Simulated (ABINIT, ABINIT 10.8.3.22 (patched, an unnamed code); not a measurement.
**How the form of the self-energy moves the gap of AlAs (F-43m)**

Aim: compare treatments of exchange, screening and correlation for the gap of AlAs (F-43m).

Main program and level: ABINIT 10.8.3.22 (patched build); LDA and many-body steps on it, plane waves.

**The experiments to reproduce.**

- Gap 3.018 eV: lowest direct gap at Gamma; earlier measurement quoted from literature, technique not stated; 300 K; bulk crystal (pure AlAs, literature value used as model input) (quoted in “Simultaneous Measurement of Mid-Infrared Refractive Indices in Thin-Film Heterostructures: Methodology and Results for GaAs/AlGaAs”, 2023, arxiv:2301.08293).

## Step 1: Set-up

Symmetry: F-43m, No. 216, cubic system. The conventional cell has a = 5.661 Å, b = 5.661 Å, c = 5.661 Å, α = 90.00°, β = 90.00°, γ = 90.00°. Nearest to Al lie 4 As at 2.45 Å. Nearest to As lie 4 Al at 2.45 Å. Farther neighbours are not listed.

As a file:

```cif
data_structure
_symmetry_space_group_name_H-M 'F-43m'
_symmetry_Int_Tables_number 216
_cell_length_a 5.6608
_cell_length_b 5.6608
_cell_length_c 5.6608
_cell_angle_alpha 90.000
_cell_angle_beta 90.000
_cell_angle_gamma 90.000
_cell_volume 181.40
loop_
_atom_site_label
_atom_site_type_symbol
_atom_site_symmetry_multiplicity
_atom_site_Wyckoff_symbol
_atom_site_fract_x
_atom_site_fract_y
_atom_site_fract_z
_atom_site_occupancy
Al1 Al 4 a 0.00000 0.00000 0.00000 1
As1 As 4 d 0.25000 0.25000 0.75000 1
```

The cell and positions come from the Crystallography Open Database and are kept as given unless a step says otherwise.

## Step 2: Empty states on the mesh, 4×4×4 mesh, 90 bands

This step: ABINIT 10.8.3.22 (patched build); DFT, LDA, plane waves, norm-conserving pseudopotentials.

The sums over transitions need many empty states on a uniform mesh; this step solves for them.

Input file run.abi:

```
acell 3*1.0 Angstrom
rprim 
  0.000000000000 2.830400000000 2.830400000000
  2.830400000000 0.000000000000 2.830400000000
  2.830400000000 2.830400000000 -0.000000000000
ntypat 2
znucl 13 33
natom 2
typat 1 2
xred 
  0.000000000000 0.000000000000 0.000000000000
  0.250000000000 0.250000000000 0.250000000000
pp_dirpath "pseudos"
pseudos "Al.upf, As.upf"
ecut 34
ngkpt 4 4 4
nshiftk 1
shiftk 0 0 0
kptopt 1
chksymbreak 0
iscf -2
irdden 1
istwfk *1
nband 90
nbdbuf 8
tolwfr 1e-09
nstep 60
prtvol 0
indata_prefix "in"
outdata_prefix "out"
tmpdata_prefix "tmp"
```

Started as:

```console
$ abinit run.abi > log
```

Numbers of over 12 decimals in the logs are rounded to 6 here.

The log of the run:

```text
.Version 10.8.3.22 of ABINIT. v10.8.2 released Aug 2026.

 Symmetries : space group F-4 3 m (#216); Bravais cF (face-center cubic)
[... echo of the input left out ...]
== DATASET  1 ==================================================================
-   mpi_nproc: 1, omp_nthreads: -1 (-1 if OMP is not activated)

--- !DatasetInfo
iteration_state: {dtset: 1, }
dimensions: {natom: 2, nkpt: 8, mband: 90, nsppol: 1, nspinor: 1, nspden: 1, mpw: 2914, }
cutoff_energies: {ecut:  34.0, pawecutdg:  -1.0, }
[...]
2.61986    2.75124    2.75124    2.75124    2.75196    2.75196    2.90838    2.90838
   2.90838    2.98024    2.98024    2.98024    2.99050    2.99050    3.04423    3.04423
   3.04426    3.06113
 prteigrs : prtvol=0 or 1, do not print more k-points.

== END DATASET(S) ==============================================================
================================================================================

 -outvars: echo values of variables after computation  --------
            nband          90
             nkpt           8
          spgroup         216
 [... the other variables as echoed above ...]

 Calculation completed.
```

It took 38 s on 1 MPI rank of Arm Neoverse V2, shared host; peak memory 0.09 GiB.

Numbers from this step:

| Item | Value |
| --- | --- |
| gap | 1.351 eV |
| k of the valence top | 0, 0, 0 |
| k of the conduction bottom | 0.5, 0.5, 0 |
| least direct gap | 1.835 eV |
| k points computed | 8 |
| lowest point of the top converged band, above the valence top | 70.1548 eV |

On this mesh the gap is 1.351 eV.

The density comes from a self-consistent run that is not shown.

## Step 3: Screening, 4×4×4 mesh, 39 bands, screening to 114.3 eV

The RPA dielectric matrix is built and inverted for each q.

This step: RPA screening on LDA, plane waves, norm-conserving pseudopotentials.

Changes to run.abi since step 2:

```diff
@@ -20,10 +20,11 @@
 chksymbreak 0
-iscf -2
-irdden 1
 istwfk *1
-nband 90
-nbdbuf 8
-tolwfr 1e-09
-nstep 60
-prtvol 0
+occopt 1
+irdwfk 1
+optdriver 3
+nband 39
+ecuteps 4.2
+inclvkb 2
+awtr 1
+symchi 1
 indata_prefix "in"
```

Started as:

```console
$ abinit run.abi > log
```

The log of the run:

```text
.Version 10.8.3.22 of ABINIT. v10.8.2 released Aug 2026.

 Symmetries : space group F-4 3 m (#216); Bravais cF (face-center cubic)
[... echo of the input left out ...]
== DATASET  1 ==================================================================
-   mpi_nproc: 1, omp_nthreads: -1 (-1 if OMP is not activated)

--- !DatasetInfo
iteration_state: {dtset: 1, }
dimensions: {natom: 2, nkpt: 8, mband: 39, nsppol: 1, nspinor: 1, nspden: 1, mpw: 2914, }
cutoff_energies: {ecut:  34.0, pawecutdg:  -1.0, }
electrons: {nelect:   1.80000000E+01, charge:   0.00000000E+00, occopt:   1.00000000E+00, tsmear:   1.00000000E-02, }

 SCREENING: Calculation of the susceptibility and dielectric matrices

 Based on a program developped by R.W. Godby, V. Olevano, G. Onida, and L. Reining.
 Incorporated in ABINIT by V. Olevano, G.-M. Rignanese, and M. Torrent.
.Using double precision arithmetic ; gwpc =  8

[... cell and pseudopotentials left out ...]
--------------------------------------------------------------------------------

 ==== K-mesh for the wavefunctions ====
 Number of points in the irreducible wedge :     8
[... list of points left out ...]
 Together with 24 symmetry operations and time-reversal symmetry
 yields    64 points in the full Brillouin Zone.

 ==== Q-mesh for the screening function ====
 Number of points in the irreducible wedge :     8
[... list of points left out ...]
 Together with 24 symmetry operations and time-reversal symmetry
 yields    64 points in the full Brillouin Zone.

 setmesh: FFT mesh size selected  =    27x   27x   27
          total number of points  =        19683

 vcoul_init : cutoff-mode = AUXILIARY_FUNCTION
 q-points for optical limit:   1
     1)      0.000010    0.000020    0.000030

- screening: taking advantage of time-reversal symmetry
- Maximum band index for partially occupied states nbvw = 9
- Remaining bands to be divided among processors   nbcw = 30
- Number of bands treated by each node ~30

 Number of electrons calculated from density =   18.0000; Expected =   18.0000
 average of density, n =  0.058817
 r_s =    1.5952
 omega_plasma =   23.3941 [eV]

 calculating chi0 at frequencies [eV] :
  1    0.000000E+00    0.000000E+00
  2    0.000000E+00    2.339413E+01

--------------------------------------------------------------------------------
  q-point number  1        q = ( 0.000000, 0.000000, 0.000000) [r.l.u.]
--------------------------------------------------------------------------------
[... chi0 elements left out ...]
 For q-point:  0.000010 0.000020 0.000030
  dielectric constant =  15.6257
  dielectric constant without local fields =  17.5351

  Average fulfillment of the sum rule on Im[epsilon] for q-point    1 :     37.81  [%]
[... wings left out ...]
  q-point number  2        q = ( 0.250000, 0.000000, 0.000000) [r.l.u.]
--------------------------------------------------------------------------------
[... chi0 elements left out ...]
  Average fulfillment of the sum rule on Im[epsilon] for q-point    2 :     48.57  [%]

 [... 6 further q-points ...]
```

Wall time 13 s (1 MPI rank); peak memory 0.17 GiB.

Numbers from this step:

- ε∞ with local fields, on this mesh, along the program's q direction: 15.63
- the same without local fields: 17.54
- plasma frequency: 23.39 eV
- plane waves in the screening matrix: 137

Local fields lower ε∞ by 11 %. On a Γ-centred mesh this coarse the value itself is usually too large, while a short band sum pulls it down.

## Step 4: G0W0, Godby-Needs plasmon pole

The self-energy is evaluated for the states that the input lists, and the levels follow from it, in one-shot runs by the linearised quasiparticle equation.

This step: G0W0 on LDA, plane waves, norm-conserving pseudopotentials.

Changes to run.abi since step 3:

```diff
@@ -23,8 +23,17 @@
 irdwfk 1
-optdriver 3
+optdriver 4
 nband 39
+gwcalctyp 0
+ecutsigx 34
+symsigma 1
+nkptgw 2
+kptgw 
+  0.0000000000 0.0000000000 0.0000000000
+  0.5000000000 0.5000000000 0.0000000000
+bdgw 
+  7 13
+  8 11
 ecuteps 4.2
-inclvkb 2
-awtr 1
-symchi 1
+irdscr 1
+ppmodel 1
 indata_prefix "in"
```

Started as:

```console
$ abinit run.abi > log
```

The log of the run:

```text
.Version 10.8.3.22 of ABINIT. v10.8.2 released Aug 2026.

 Symmetries : space group F-4 3 m (#216); Bravais cF (face-center cubic)
[... echo of the input left out ...]
== DATASET  1 ==================================================================
-   mpi_nproc: 1, omp_nthreads: -1 (-1 if OMP is not activated)

--- !DatasetInfo
iteration_state: {dtset: 1, }
dimensions: {natom: 2, nkpt: 8, mband: 39, nsppol: 1, nspinor: 1, nspden: 1, mpw: 2914, }
cutoff_energies: {ecut:  34.0, pawecutdg:  -1.0, }
electrons: {nelect:   1.80000000E+01, charge:   0.00000000E+00, occopt:   1.00000000E+00, tsmear:   1.00000000E-02, }

 SIGMA: Calculation of the GW corrections

 Based on a program developped by R.W. Godby, V. Olevano, G. Onida, and L. Reining.
 Incorporated in ABINIT by V. Olevano, G.-M. Rignanese, and M. Torrent.
.Using double precision arithmetic ; gwpc =  8

[... cell and pseudopotentials left out ...]
--------------------------------------------------------------------------------

 ==== K-mesh for the wavefunctions ====
 Number of points in the irreducible wedge :     8
[... list of points left out ...]
 Together with 24 symmetry operations and time-reversal symmetry
 yields    64 points in the full Brillouin Zone.

 ==== Q-mesh for screening function ====
 Number of points in the irreducible wedge :     8
[... list of points left out ...]
 Together with 24 symmetry operations and time-reversal symmetry
 yields    64 points in the full Brillouin Zone.

 vcoul_init : cutoff-mode = AUXILIARY_FUNCTION
 q-points for optical limit:   1
     1)      0.000010    0.000020    0.000030
 setmesh: FFT mesh size selected  =    40x   40x   40
          total number of points  =        64000

 Number of electrons calculated from density =   18.0000; Expected =   18.0000
 average of density, n =  0.058817
 r_s =    1.5952
 omega_plasma =   23.3941 [eV]

 === KS Band Gaps ===
  >>>> For spin  1
   Minimum direct gap =   1.8347 [eV], located at k-point      :   0.0000  0.0000  0.0000
   Fundamental gap    =   1.3509 [eV], Top of valence bands at :   0.0000  0.0000  0.0000
                                       Bottom of conduction at :   0.5000  0.5000  0.0000
 SIGMA fundamental parameters:
 PLASMON POLE MODEL  1
 number of plane-waves for SigmaX                 2891
 number of plane-waves for SigmaC and W            137
 number of plane-waves for wavefunctions          2891
 number of bands                                    39
 number of independent spin polarizations            1
 number of spinorial components                      1
 number of k-points in IBZ                           8
 number of q-points in IBZ                           8
 number of symmetry operations                      24
 number of k-points in BZ                           64
 number of q-points in BZ                           64
 number of frequencies for dSigma/dE                 9
 frequency step for dSigma/dE [eV]                0.25
 number of omega for Sigma on real axis              0
 max omega for Sigma on real axis  [eV]           0.00
 zcut for avoiding poles [eV]                     0.10

 EPSILON^-1 parameters (SCR file):
 dimension of the eps^-1 matrix on file            137
 dimension of the eps^-1 matrix used               137
 number of plane-waves for wavefunctions          2891
 number of bands                                    39
 number of q-points in IBZ                           8
 number of frequencies                               2
 number of real frequencies                          1
 number of imag frequencies                          1

 matrix elements of self-energy operator (all in [eV])

 Perturbative Calculation

--- !SelfEnergy_ee
iteration_state: {dtset: 1, }
kpoint     : [   0.000,    0.000,    0.000, ]
spin       : 1
KS_gap     :    1.835
QP_gap     :    2.882
Delta_QP_KS:    1.048
data: !SigmaeeData |
     Band     E0 <VxcDFT>   SigX SigC(E0)      Z dSigC/dE  Sig(E)    E-E0       E
        7   3.709 -12.770 -15.317   1.955   0.785  -0.274 -13.235  -0.464   3.244
        8   3.709 -12.770 -15.317   1.955   0.785  -0.274 -13.235  -0.464   3.244
        9   3.709 -12.770 -15.317   1.955   0.785  -0.274 -13.235  -0.464   3.244
       10   5.544 -11.842  -7.656  -3.450   0.792  -0.263 -11.259   0.583   6.127
       11   7.973  -9.499  -4.835  -3.984   0.785  -0.274  -8.965   0.534   8.507
       12   7.973  -9.499  -4.835  -3.984   0.785  -0.274  -8.965   0.534   8.507
       13   7.973  -9.499  -4.835  -3.984   0.785  -0.274  -8.965   0.534   8.507

--- !SelfEnergy_ee
iteration_state: {dtset: 1, }
kpoint     : [   0.500,    0.500,    0.000, ]
spin       : 1
KS_gap     :    3.523
QP_gap     :    4.501
Delta_QP_KS:    0.978
data: !SigmaeeData |
     Band     E0 <VxcDFT>   SigX SigC(E0)      Z dSigC/dE  Sig(E)    E-E0       E
        8   1.536 -11.442 -14.619   2.413   0.770  -0.298 -12.031  -0.589   0.947
        9   1.536 -11.442 -14.619   2.413   0.770  -0.298 -12.031  -0.589   0.947
       10   5.060  -8.534  -4.576  -3.472   0.801  -0.248  -8.145   0.389   5.449
       11   5.922  -9.156  -5.076  -3.452   0.798  -0.252  -8.655   0.501   6.423

== END DATASET(S) ==============================================================
================================================================================

 -outvars: echo values of variables after computation  --------
           etotal      0.0000000000E+00
            nband          39
             nkpt           8
          spgroup         216
 [... the other variables as echoed above ...]

 Calculation completed.
```

Run time: 5.7 s. Hardware: 1 MPI rank; peak memory 0.18 GiB.

This step gave:

- G0W0 gap on the points computed: 2.205 eV
- starting gap on the mesh: 1.351 eV
- k of the valence top: 0, 0, 0
- k of the conduction bottom: 0.5, 0.5, 0
- Z at the valence top: 0.785
- Z at the conduction bottom: 0.801
- least direct G0W0 gap on the computed points: 2.883 eV

The gap on the mesh goes from 1.35 eV to 2.20 eV, a correction of +0.85 eV.

## Step 5: G0W0, Hybertsen-Louie plasmon pole

Changes to run.abi since step 4:

```diff
@@ -37,3 +37,3 @@
 irdscr 1
-ppmodel 1
+ppmodel 2
 indata_prefix "in"
```

Started as:

```console
$ abinit run.abi > log
```

The log of the run:

```text
.Version 10.8.3.22 of ABINIT. v10.8.2 released Aug 2026.

 Symmetries : space group F-4 3 m (#216); Bravais cF (face-center cubic)
[... echo of the input left out ...]
== DATASET  1 ==================================================================
-   mpi_nproc: 1, omp_nthreads: -1 (-1 if OMP is not activated)

--- !DatasetInfo
iteration_state: {dtset: 1, }
dimensions: {natom: 2, nkpt: 8, mband: 39, nsppol: 1, nspinor: 1, nspden: 1, mpw: 2914, }
cutoff_energies: {ecut:  34.0, pawecutdg:  -1.0, }
electrons: {nelect:   1.80000000E+01, charge:   0.00000000E+00, occopt:   1.00000000E+00, tsmear:   1.00000000E-02, }

 SIGMA: Calculation of the GW corrections

 Based on a program developped by R.W. Godby, V. Olevano, G. Onida, and L. Reining.
 Incorporated in ABINIT by V. Olevano, G.-M. Rignanese, and M. Torrent.
.Using double precision arithmetic ; gwpc =  8

[... cell and pseudopotentials left out ...]
--------------------------------------------------------------------------------

 ==== K-mesh for the wavefunctions ====
 Number of points in the irreducible wedge :     8
[... list of points left out ...]
 Together with 24 symmetry operations and time-reversal symmetry
 yields    64 points in the full Brillouin Zone.

 ==== Q-mesh for screening function ====
 Number of points in the irreducible wedge :     8
[... list of points left out ...]
 Together with 24 symmetry operations and time-reversal symmetry
 yields    64 points in the full Brillouin Zone.

 vcoul_init : cutoff-mode = AUXILIARY_FUNCTION
 q-points for optical limit:   1
     1)      0.000010    0.000020    0.000030
 setmesh: FFT mesh size selected  =    40x   40x   40
          total number of points  =        64000

 Number of electrons calculated from density =   18.0000; Expected =   18.0000
[...]
number of omega for Sigma on real axis              0
 max omega for Sigma on real axis  [eV]           0.00
 zcut for avoiding poles [eV]                     0.10

 EPSILON^-1 parameters (SCR file):
 dimension of the eps^-1 matrix on file            137
 dimension of the eps^-1 matrix used               137
 number of plane-waves for wavefunctions          2891
 number of bands                                    39
 number of q-points in IBZ                           8
 number of frequencies                               2
 number of real frequencies                          1
 number of imag frequencies                          1

 matrix elements of self-energy operator (all in [eV])

 Perturbative Calculation

--- !SelfEnergy_ee
iteration_state: {dtset: 1, }
kpoint     : [   0.000,    0.000,    0.000, ]
spin       : 1
KS_gap     :    1.835
QP_gap     :    2.780
Delta_QP_KS:    0.946
data: !SigmaeeData |
     Band     E0 <VxcDFT>   SigX SigC(E0)      Z dSigC/dE  Sig(E)    E-E0       E
        7   3.709 -12.770 -15.317   1.789   0.842  -0.188 -13.408  -0.638   3.071
        8   3.709 -12.770 -15.317   1.789   0.842  -0.188 -13.408  -0.638   3.071
        9   3.709 -12.770 -15.317   1.789   0.842  -0.188 -13.408  -0.638   3.071
[...]
--- !SelfEnergy_ee
iteration_state: {dtset: 1, }
kpoint     : [   0.500,    0.500,    0.000, ]
spin       : 1
KS_gap     :    3.523
QP_gap     :    4.557
Delta_QP_KS:    1.033
data: !SigmaeeData |
     Band     E0 <VxcDFT>   SigX SigC(E0)      Z dSigC/dE  Sig(E)    E-E0       E
[...]
10   5.060  -8.534  -4.576  -3.781   0.850  -0.177  -8.383   0.151   5.210
       11   5.922  -9.156  -5.076  -3.759   0.848  -0.179  -8.883   0.273   6.195

== END DATASET(S) ==============================================================
================================================================================

 -outvars: echo values of variables after computation  --------
           etotal      0.0000000000E+00
            nband          39
             nkpt           8
          spgroup         216
 [... the other variables as echoed above ...]

 Calculation completed.
```

Elapsed: 6.2 s, on 1 MPI rank; peak memory 0.18 GiB.

Numbers from this step:

```yaml
g0w0_gap_on_the_points_computed: 2.139 eV
starting_gap_on_the_mesh: 1.351 eV
k_of_the_valence_top: 0, 0, 0
k_of_the_conduction_bottom: 0.5, 0.5, 0
z_at_the_valence_top: 0.842
z_at_the_conduction_bottom: 0.85
least_direct_g0w0_gap_on_the_computed_points: 2.781 eV
```

Against G0W0 in ABINIT (4×4×4 mesh, 39 bands, screening to 114.3 eV, Godby-Needs plasmon pole), the gap moves by −0.066 eV.

## Step 6: G0W0, von der Linden-Horsch plasmon pole

Changes to run.abi since step 5:

```diff
@@ -37,3 +37,3 @@
 irdscr 1
-ppmodel 2
+ppmodel 3
 indata_prefix "in"
```

Started as:

```console
$ abinit run.abi > log
```

The log of the run:

```text
.Version 10.8.3.22 of ABINIT. v10.8.2 released Aug 2026.

 Symmetries : space group F-4 3 m (#216); Bravais cF (face-center cubic)
[... echo of the input left out ...]
== DATASET  1 ==================================================================
-   mpi_nproc: 1, omp_nthreads: -1 (-1 if OMP is not activated)

--- !DatasetInfo
iteration_state: {dtset: 1, }
dimensions: {natom: 2, nkpt: 8, mband: 39, nsppol: 1, nspinor: 1, nspden: 1, mpw: 2914, }
cutoff_energies: {ecut:  34.0, pawecutdg:  -1.0, }
[...]
Band     E0 <VxcDFT>   SigX SigC(E0)      Z dSigC/dE  Sig(E)    E-E0       E
[...]
10   5.060  -8.534  -4.576  -3.889   0.863  -0.159  -8.474   0.060   5.119
       11   5.922  -9.156  -5.076  -3.848   0.860  -0.163  -8.957   0.199   6.121

== END DATASET(S) ==============================================================
================================================================================

 -outvars: echo values of variables after computation  --------
           etotal      0.0000000000E+00
            nband          39
             nkpt           8
          spgroup         216
 [... the other variables as echoed above ...]

 Calculation completed.
```

Wall time 3.6 s (1 MPI rank); peak memory 0.18 GiB.

This step gave:

```
G0W0 gap on the points computed              : 2.152 eV
starting gap on the mesh                     : 1.351 eV
k of the valence top                         : 0, 0, 0
k of the conduction bottom                   : 0.5, 0.5, 0
least direct G0W0 gap on the computed points : 2.923 eV
```

Against G0W0 in ABINIT (4×4×4 mesh, 39 bands, screening to 114.3 eV, Godby-Needs plasmon pole), the gap moves by −0.053 eV.

(Part 1 of 2 ends here.)

[Paths, hosts, dates, memory and timing lines, banners, echoed tables and standing remarks are left out of the program output.]

[Logs are printed without paths, hosts, clocks, repeated set-up lines and the standing remarks that a program may print on its own settings, such as how far it seeks lower states.]

[Runs of the session that timed out or met a known fault of the program may be left out.]

[Hosts, paths, dates, database ids (printed as entryN), source tags and the programs' standing remarks are cut or masked in the printed files.]

[G0W0 gaps are taken among the corrected bands and points alone; a level outside them can change the order at an edge.]

[Where the unnamed code stands beside ABINIT at settings called matched, ABINIT's density can come from a denser mesh and the files from another edition; pairs whose starting gaps differed by over 0.03 eV were left out, so agreement reads better than it is.]
